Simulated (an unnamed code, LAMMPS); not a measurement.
## Liquid mixture of diglyme and H2O at 300 K (72 atoms): cost and accuracy of settings

One fixed geometry of liquid mixture of diglyme and H2O at 300 K (72 atoms) is solved on a ladder of settings. A setting counts as converged where the r.m.s. difference of forces stays under 1 % of the r.m.s. force.

Main program and level: unnamed code; Kohn-Sham DFT, PBE+D3(BJ), PAW (set soft_2), plane waves.

Most raw output is cut from this account.

## Step 1: Set-up

The cell holds 72 atoms: 18 C, 10 O and 44 H. Cell: a = 9.050 Å, b = 9.050 Å, c = 9.050 Å, α = 90.0°, β = 90.0°, γ = 90.0°. 3 diglyme, 1 H2O placed at random, at 0.942 g/cm³; overlaps pushed apart, then 10 ps at 450 K with MMFF94 bonds, angles, torsions, charges and radii (Halgren, J. Comput. Chem. 17, 490 (1996)) in harmonic and 12-6 forms; SPC/E water (Berendsen, Grigera and Straatsma, J. Phys. Chem. 91, 6269 (1987)). Snapshot after 20 ps at 300 K and fixed volume.

Before any run, some limits are plain. The network of contacts between molecules at the start is that of the classical potential that made the cell, and needn't be the one that DFT or experiment would give. The density was typed from a rule of thumb and may lie off the real one at this temperature. Only the Γ point is sampled in the main run, in a cell whose shortest periodic width is 9 Å.

## Step 2: The classical run that made the cell

A classical potential makes the cell, at a small fraction of what the same run would cost in DFT.

This step: classical MD, MMFF94 bonds, angles, torsions, charges and radii (Halgren, J. Comput. Chem. 17, 490 (1996)) in harmonic and 12-6 forms; SPC/E water (Berendsen, Grigera and Straatsma, J. Phys. Chem. 91, 6269 (1987)) (LAMMPS 22 Jul 2025 - Update 4).

Input file in.lmp:

```
# liquid mixture of diglyme and H2O
units real
atom_style full
boundary p p p
bond_style harmonic
angle_style harmonic
dihedral_style opls
improper_style harmonic
special_bonds lj 0 0 0.5 coul 0 0 0.75
read_data data.lmp
neigh_modify delay 0 every 1 check yes one 4000
comm_modify cutoff 12.0
timestep 0.5
thermo_style custom step time temp pe press density
thermo_modify norm yes
# push overlapping molecules apart
pair_style soft 2.6
pair_coeff * * 0.0
variable a equal ramp(1,60)
fix ad all adapt 1 pair soft a * * v_a
velocity all create 450 636097 mom yes dist gaussian
fix lim all nve/limit 0.03
fix lan all langevin 450 450 50 636098 zero yes
thermo 1000
run 3000 post no
unfix ad
pair_style lj/cut/coul/long 8.1
pair_modify mix arithmetic tail yes
pair_coeff 1 1 0.0678 3.3680   # C
pair_coeff 2 2 0.0763 3.0430   # O
pair_coeff 3 3 0.0216 2.5400   # H
pair_coeff 4 4 0.1553 3.1660   # O
pair_coeff 5 5 0.0000 1.0000   # H
kspace_style pppm 1.0e-4
# [... 18 lines left out ...]
compute msd all msd com yes
thermo 5000
fix md all nvt temp 300 300 100
run 20000 post no
print "== T300: mean square displacement over the hold $(c_msd[4]:%.2f) A^2"
unfix md
uncompute msd
write_dump all custom T300.dump id type xs ys zs modify sort id
```

Started as:

```
$ lmp -in in.lmp -log none -nocite
```

The input also reads data.lmp (atoms, bonds and types; not printed here).

## Step 3: Plane-wave single point

The first run fixes the reference, at a cutoff of 420 eV.

Input file input.yaml:

```yaml
crystal:
  lattice:
    - [9.05042, 0.0, 0.0]
    - [0.0, 9.05042, 0.0]
    - [0.0, 0.0, 9.05042]
  atoms:
    - { symbol: C, position: [0.30828, 0.58674, 0.25191] }
    - { symbol: O, position: [0.274, 0.74111, 0.30196] }
    - { symbol: C, position: [0.11934, 0.76897, 0.33398] }
    - { symbol: C, position: [0.06229, 0.70856, 0.48632] }
    - { symbol: O, position: [0.05423, 0.5567, 0.49344] }
    - { symbol: C, position: [0.07792, 0.51063, 0.64036] }
    - { symbol: C, position: [0.95046, 0.54709, 0.74951] }
    - { symbol: O, position: [0.01644, 0.51774, 0.89578] }
[... 60 atom lines left out ...]
    - { symbol: H, position: [0.8318, 0.07465, 0.59151] }
    - { symbol: O, position: [0.30332, 0.91205, 0.02559] }
    - { symbol: H, position: [0.19479, 0.92484, 0.00928] }
    - { symbol: H, position: [0.32109, 0.87584, 0.12846] }
kpoints:
  mp_grid: { grid: [1, 1, 1] }
hamiltonian:
  xc: pbe
  dispersion: d3bj
scf:
  occupations: { method: fermi_dirac, width: 0.05 }
output:
  forces: true
  stress: true
  populations: true
  dos:
    method: { smearing: { sigma: 0.15 } }
    de: 0.1
    projected: { site_lists: { C: [C], H: [H], O: [O] } }
  eigenvalues: true
  write_density: true
  write_potential: true
  volumetric_format: npy
```

Started as:

```
$ dft run input.yaml --threads 4 --pin off --max-ram 8192MiB --backend cpu --events-out ev --progress --plain --runs-dir out
```

Elapsed: 4.1 s, on 4 threads of Arm Neoverse V2, shared host; peak memory 0.7 GiB; 15 s of CPU time.

The program notes that the exchange-correlation potential is rough where the density is thin.

Read from the output:

* free energy: -10889.0196 eV
* free energy per atom: -151.2364 eV/atom
* SCF cycles: 9
* pressure: 0.8459 GPa
* r.m.s. force component: 0.8546 eV/Å
* longest force: 3.586 eV/Å
* Fermi energy: 1.247 eV
* gap (highest filled to lowest empty level): 4.588 eV
* spilling of the projection: 0.01368

The r.m.s. force component of 0.85 eV/Å and the pressure of 0.85 GPa set the scale for the differences below.

## Step 4: Own harder PAW set (930 eV)

Another set of potentials is tried, to see how much of the result hangs on them. Both sets freeze the same number of core electrons. Besides, the cutoff goes from 420 to 930 eV.

This step: Kohn-Sham DFT, PBE+D3(BJ), PAW (dft set), plane waves (unnamed code).

input.yaml, the sections that differ from step 3:

```yaml
hamiltonian:
  xc: pbe
  dispersion: d3bj
  pseudopotentials: { kind: paw, source: dft }
output:
  forces: true
  stress: true
  populations: true
  dos:
    method: { smearing: { sigma: 0.08 } }
    de: 0.1
    projected: { site_lists: { C: [C], H: [H], O: [O] } }
  eigenvalues: true
# crystal, kpoints, scf: as in step 3
```

Wall time 14 s (4 threads); peak memory 2 GiB; 55 s of CPU time.

Keys that differ from the reference: hamiltonian.pseudopotentials.kind = "paw" and hamiltonian.pseudopotentials.source = "dft".

Forces differ from the reference by 9.6 meV/Å r.m.s., 1.1 % of their size. It took 14 s and 12 cycles; the reference's time can't be set against it, since the two runs asked for unlike analyses.

## Step 5: Functional LDA (no dispersion)

LDA has no gradient correction and tends to overbind. Besides, the dispersion term is dropped.

This step: Kohn-Sham DFT, LDA, PAW (set soft_2), plane waves (unnamed code).

input.yaml, the sections that differ from step 4:

```yaml
hamiltonian:
  xc: lda
output:
  forces: true
  stress: true
  populations: true
  dos:
    method: { smearing: { sigma: 0.15 } }
    de: 0.1
    projected: { site_lists: { C: [C], H: [H], O: [O] } }
  eigenvalues: true
# crystal, kpoints, scf: as in step 4
```

Wall time 3.7 s (4 threads); peak memory 0.63 GiB; 13 s of CPU time.

Keys that differ from the reference: hamiltonian.dispersion removed and hamiltonian.xc = "lda".

Forces differ from the reference by 288 meV/Å r.m.s., 34 % of their size; the pressure by -1.7 GPa and the gap by -0.26 eV.

## Step 6: Support functions low

The cell is solved in localised support functions.

This step: Kohn-Sham DFT, PBE+D3(BJ), PAW (set soft_2), localised support functions (low) (unnamed code).

Changes to input.yaml since step 5:

```diff
@@ -10,5 +10,8 @@
 hamiltonian:
-  xc: lda
+  xc: pbe
+  dispersion: d3bj
 scf:
   occupations: { method: fermi_dirac, width: 0.05 }
+  eigensolver: { kind: { support_functions: { accuracy: low } } }
+  max_iter: 150
 output:
```

Wall time 50 s (4 threads); peak memory 1.6 GiB.

The program notes that the band table was not solved further than the SCF left it and it switched symmetry off.

Keys that differ from the reference: support_functions.accuracy = "low" and scf.max_iter = 150.

Forces differ from the reference by 6.5 meV/Å r.m.s., 0.76 % of their size, within a tolerance of 1 %; the energy by -4.2 meV/atom and the pressure by -0.037 GPa. It took 50 s and 11 cycles; the reference's time can't be set against it, since the two runs asked for unlike analyses.

## Step 7: Charge -1 (smearing 0.025 eV, spin polarised)

One electron is added with the atoms held, which probes the frontier levels; spin is allowed. Besides, the occupations change to fermi-dirac smearing of 0.025 eV.

This step: Kohn-Sham DFT, PBE+D3(BJ), PAW (set soft_2), plane waves (unnamed code).

input.yaml, the sections that differ from step 6:

```yaml
total_charge: -1
scf:
  occupations: { method: fermi_dirac, width: 0.025 }
  lower_state_search: "off"
output:
  forces: true
  stress: true
  populations: true
  dos:
    method: { smearing: { sigma: 0.1 } }
    de: 0.1
    projected: { site_lists: { C: [C], H: [H], O: [O] } }
  eigenvalues: true
  write_density: true
  write_potential: true
  volumetric_format: npy
magnetization:
  spin_polarized: true
# crystal, kpoints, hamiltonian: as in step 6
```

It took 11 s on 4 threads; peak memory 1 GiB; 42 s of CPU time.

The program notes that spin was on with no starting moments.

Keys that differ from the reference: magnetization.spin_polarized = true, scf.lower_state_search = "off", scf.occupations.width = 0.025 and total_charge = -1.

Forces differ from the reference by 50 meV/Å r.m.s., 5.9 % of their size. It took 2.7 times the reference's time (shared host, so rough). The charged cell sits on a uniform background, and 2 levels, counted over both spins, are partly filled, with a moment of 0.87 μB; smearing, self-interaction or a start without moments can each leave the charge so.

The run gave:

* free energy: -10885.6007 eV
* free energy per atom: -151.1889 eV/atom
* SCF cycles: 16
* pressure: 0.8635 GPa
* r.m.s. force component: 0.8529 eV/Å
* longest force: 3.605 eV/Å
* Fermi energy: 3.348 eV
* levels partly filled by over 2 per cent: 2
* total moment: 0.867 μB
* absolute moment: 0.8892 μB
* spilling of the projection: 0.01528

Length of the force by element:

```
element  coordination  atoms  mean length of the force (eV/Å)  spread  least  most
      C           all     18                             2.10   0.656   1.00  3.60
      H           all     44                            0.961   0.566  0.137  2.90
      O           all     10                             1.15   0.437  0.301  1.66
```

Löwdin charges by element (they lack the spilled electrons, 0.038 e an atom on average):

```
element  coordination  atoms  mean charge (e)  spread   least     most
      C           all     18           -0.132  0.0864  -0.258  -0.0541
      H           all     44            0.182  0.0441   0.137    0.377
      O           all     10           -0.392   0.124  -0.761   -0.330
```

States in the cell by windows of 1 eV, zero at the Fermi level; the larger projections on atomic orbitals stand beside the total:

```
from (eV)  to (eV)  total up  total down  C p  H s   O p
      -10       -9       8.2         8.3  7.9  3.8   4.2
       -9       -8       8.2         8.0  9.2  4.7   1.8
       -8       -7       8.2         8.3  7.4  4.6   3.7
       -7       -6       7.4         7.5  3.5  2.6   7.6
       -6       -5       3.4         3.4  0.7  1.1   4.9
       -5       -4       6.9         7.0  1.2  2.0  10.3
       -4       -1       0.0         0.0  0.0  0.0   0.0
       -1        0       0.6         0.1  0.1  0.3   0.0
        0        1       3.0         3.6  1.4  1.9   0.2
        1        2       7.5         7.3  3.7  4.0   0.7
        2        3       8.0         8.1  3.4  4.3   0.6
        3        4       9.9         9.7  4.0  5.0   1.0
        4        5      10.0        10.1  5.2  4.6   1.6
```

Between -26 and -10 eV lie 91 more states.

The levels nearest the highest filled one (over half full), pooled over k-points and spins:

```
level less the highest filled one (eV)  occupation
                                 -4.53           1
                                 -4.48           1
                                 -4.47           1
                                 -4.47           1
                                 -4.46           1
                                     0       0.933
                                 0.132       0.067
                                 0.489           0
                                 0.595           0
                                 0.805           0
                                 0.837           0
                                 0.985           0
```

Spin density in the ac plane at fractional y = 0.532, with atoms of C and O and H within 0.2 Å of it.

Values in units of 1e-2 e/Å³, 13 rows by 16 columns, each cell a mean:
```
0.1 0.0 0.0 0.0 0.0 0.0 0.0 0.0 0.1 0.0 0.0 0.0 0.0 0.1 0.1 0.2
0.5 0.2 0.0 0.0 0.0 0.0 0.0 0.1 0.7 0.3 0.0 0.0 0.0 0.0 0.0 0.5
0.0 0.1 0.0 0.0 0.0 0.0 0.0 0.0 0.2 0.0 0.0 0.0 0.0 0.0 0.1 0.0
0.0 0.1 0.1 0.0 0.0 0.0 0.0 0.0 0.1 0.0 0.0 0.0 0.0 0.0 0.1 0.0
0.3 0.3 0.0 0.0 0.0 0.0 0.0 0.0 0.0 0.0 0.0 0.0 0.0 0.0 0.0 0.0
0.1 0.1 0.0 0.0 0.0 0.0 0.0 0.0 0.0 0.0 0.0 0.0 0.0 0.0 0.0 0.0
0.6 0.6 0.0 0.0 0.1 0.0 0.0 0.0 0.0 0.0 0.0 0.0 0.0 0.0 0.0 0.0
0.1 0.1 0.0 0.1 0.1 0.0 0.0 0.0 0.1 0.1 0.1 0.1 0.1 0.1 0.1 0.1
0.1 0.1 0.1 0.1 0.0 0.2 0.0 0.1 0.2 0.3 0.3 0.3 0.3 0.3 0.3 0.2
0.2 0.1 0.1 0.0 0.3 1.3 0.3 0.1 0.4 0.6 0.6 0.6 0.5 0.4 0.4 0.3
0.1 0.1 0.1 0.0 0.2 0.5 0.1 0.2 0.5 0.6 0.7 0.6 0.4 0.3 0.3 0.2
0.0 0.0 0.0 0.0 0.0 0.0 0.0 0.2 0.3 0.4 0.5 0.4 0.2 0.1 0.2 0.1
0.0 0.0 0.0 0.0 0.0 0.0 0.1 0.1 0.1 0.2 0.2 0.2 0.1 0.3 0.8 0.4
```
Columns run along a (9.1 Å), rows up along c (9.1 Å). Atoms in or near the plane, at fractional coordinates: C at (0.08, 0.64), C at (0.95, 0.75), O at (0.02, 0.90), C at (0.90, 0.00), H at (0.19, 0.69), H at (0.94, 0.12), C at (0.53, 0.83), H at (0.64, 0.87), H at (0.45, 0.92), H at (0.68, 0.52).

Valence density in the ac plane at fractional y = 0.532, with atoms of C and O and H within 0.2 Å of it. It is the smooth field of the valence electrons, not physical close to the nuclei.

Ten steps, logarithmic in the rise over the least value, from '0' (0.0 e/Å³) to '9' (6.1 e/Å³), each cell a mean:
```
6642000001344322111356777
9863100002466544421234568
9963100002467766641122358
8752000001357777631112357
6531110001356765421124566
6433321001245653210135677
7655652101234432100135677
6777753100122211000123456
6776542000011111111011234
5775421000000012332100013
6875310000000124554100024
8996310000000124664200025
8986310000000123553100025
5764211110000012222100013
2332123432100000110000001
0110135653210000000000000
0000136765321000000000000
0000135665542000000000000
0000245655442100000000011
1000246543321000000001232
2100245432110000000012465
3100123211000000000124676
3100001100000000000245775
4210000000111100001356776
```
Columns run along a (9.1 Å), rows up along c (9.1 Å). Atoms in or near the plane, at fractional coordinates: C at (0.08, 0.64), C at (0.95, 0.75), O at (0.02, 0.90), C at (0.90, 0.00), H at (0.19, 0.69), H at (0.94, 0.12), C at (0.53, 0.83), H at (0.64, 0.87), H at (0.45, 0.92), H at (0.68, 0.52).

## Step 8: Dispersion off

The dispersion term is taken out, to show its share in the forces. Such a term doesn't depend on the density, so the levels stay.

This step: Kohn-Sham DFT, PBE, PAW (set soft_2), plane waves (unnamed code).

input.yaml, the sections that differ from step 7:

```yaml
hamiltonian:
  xc: pbe
scf:
  occupations: { method: fermi_dirac, width: 0.05 }
output:
  forces: true
  stress: true
  populations: true
  dos:
    method: { smearing: { sigma: 0.15 } }
    de: 0.1
    projected: { site_lists: { C: [C], H: [H], O: [O] } }
  eigenvalues: true
# crystal, kpoints: as in step 7
# total_charge: removed
# magnetization: removed
```

Run time: 3.9 s. Hardware: 4 threads; peak memory 0.7 GiB; 14 s of CPU time.

Forces differ from the reference by 4.5 meV/Å r.m.s., 0.53 % of their size; the pressure by +0.66 GPa.

## Step 9: Cutoff 600 eV

The basis is enlarged, to see how much basis error the reference still holds. It goes from 420 to 600 eV.

This step: Kohn-Sham DFT, PBE+D3(BJ), PAW (set soft_2), plane waves (unnamed code).

Changes to input.yaml since step 8:

```diff
@@ -11,2 +11,3 @@
   xc: pbe
+  dispersion: d3bj
 scf:
@@ -18,3 +19,3 @@
   dos:
-    method: { smearing: { sigma: 0.15 } }
+    method: { smearing: { sigma: 0.08 } }
     de: 0.1
@@ -22 +23,3 @@
   eigenvalues: true
+basis:
+  ecutwfc: "600 eV"
```

Wall time 6.5 s (4 threads); peak memory 0.99 GiB.

Forces differ from the reference by 5.8 meV/Å r.m.s., 0.68 % of their size, within a tolerance of 1 %; the energy by -3.4 meV/atom and the pressure by -0.029 GPa. It took 6.5 s and 9 cycles; the reference's time can't be set against it, since the two runs asked for unlike analyses.

## Step 10: Cutoff 350 eV

A lower cutoff means fewer plane waves; the question is what that does to the forces. It goes from 420 to 350 eV.

Changes to input.yaml since step 9:

```diff
@@ -17,3 +17,3 @@
   stress: true
-  populations: true
+  populations: intrinsic
   dos:
@@ -24,2 +24,2 @@
 basis:
-  ecutwfc: "600 eV"
+  ecutwfc: "350 eV"
```

The job ended after 2.9 s (4 threads; peak memory 0.61 GiB; 11 s of CPU time).

The program notes that the cutoff lies under the one recommended for these potentials.

Forces differ from the reference by 24 meV/Å r.m.s., 2.8 % of their size, over a tolerance of 1 %; the energy by +23 meV/atom and the pressure by +0.14 GPa.

## Step 11: K-mesh 2×2×2

A denser mesh tests the sampling of the Brillouin zone.

input.yaml, the sections that differ from step 10:

```yaml
kpoints:
  mp_grid: { grid: [2, 2, 2] }
output:
  forces: true
  stress: true
  populations: true
  dos:
    method: { smearing: { sigma: 0.08 } }
    de: 0.1
    projected: { site_lists: { C: [C], H: [H], O: [O] } }
  eigenvalues: true
# crystal, hamiltonian, scf: as in step 10
# basis: removed
```

Run time: 27 s. Hardware: 4 threads; peak memory 2.7 GiB; 1.8 min of CPU time.

Forces differ from the reference by 12 meV/Å r.m.s., 1.4 % of their size, over a tolerance of 1 %; the energy by -0.41 meV/atom and the gap by -0.048 eV. It took 27 s and 9 cycles; the reference's time can't be set against it, since the two runs asked for unlike analyses. This is the tighter run, so the reference isn't converged in this setting (nor is this run shown to be).

## Step 12: Changed: total_charge = 1

Changed here: total_charge = 1.

input.yaml, the sections that differ from step 11:

```yaml
kpoints:
  mp_grid: { grid: [1, 1, 1] }
output:
  forces: true
  stress: true
  populations: true
  dos:
    method: { smearing: { sigma: 0.15 } }
    de: 0.1
    projected: { site_lists: { C: [C], H: [H], O: [O] } }
  eigenvalues: true
total_charge: 1
# crystal, hamiltonian, scf: as in step 11
```

Run time: 4.8 s. Hardware: 4 threads; peak memory 0.71 GiB.

Forces differ from the reference by 69 meV/Å r.m.s., 8.1 % of their size.

(Continued in part 2 of 2.)

[Logs are printed without paths, hosts, clocks, repeated set-up lines and the standing remarks that a program may print on its own settings, such as how far it seeks lower states.]

[Hosts, paths, dates, database ids (printed as entryN), source tags and the programs' standing remarks are cut or masked in the printed files.]

[The MMFF94 radii named for the starting cell were scaled by 0.96; in molecules described by MMFF94, hydrogen bound to N, O or S took a small fixed 12-6 site in their place.]
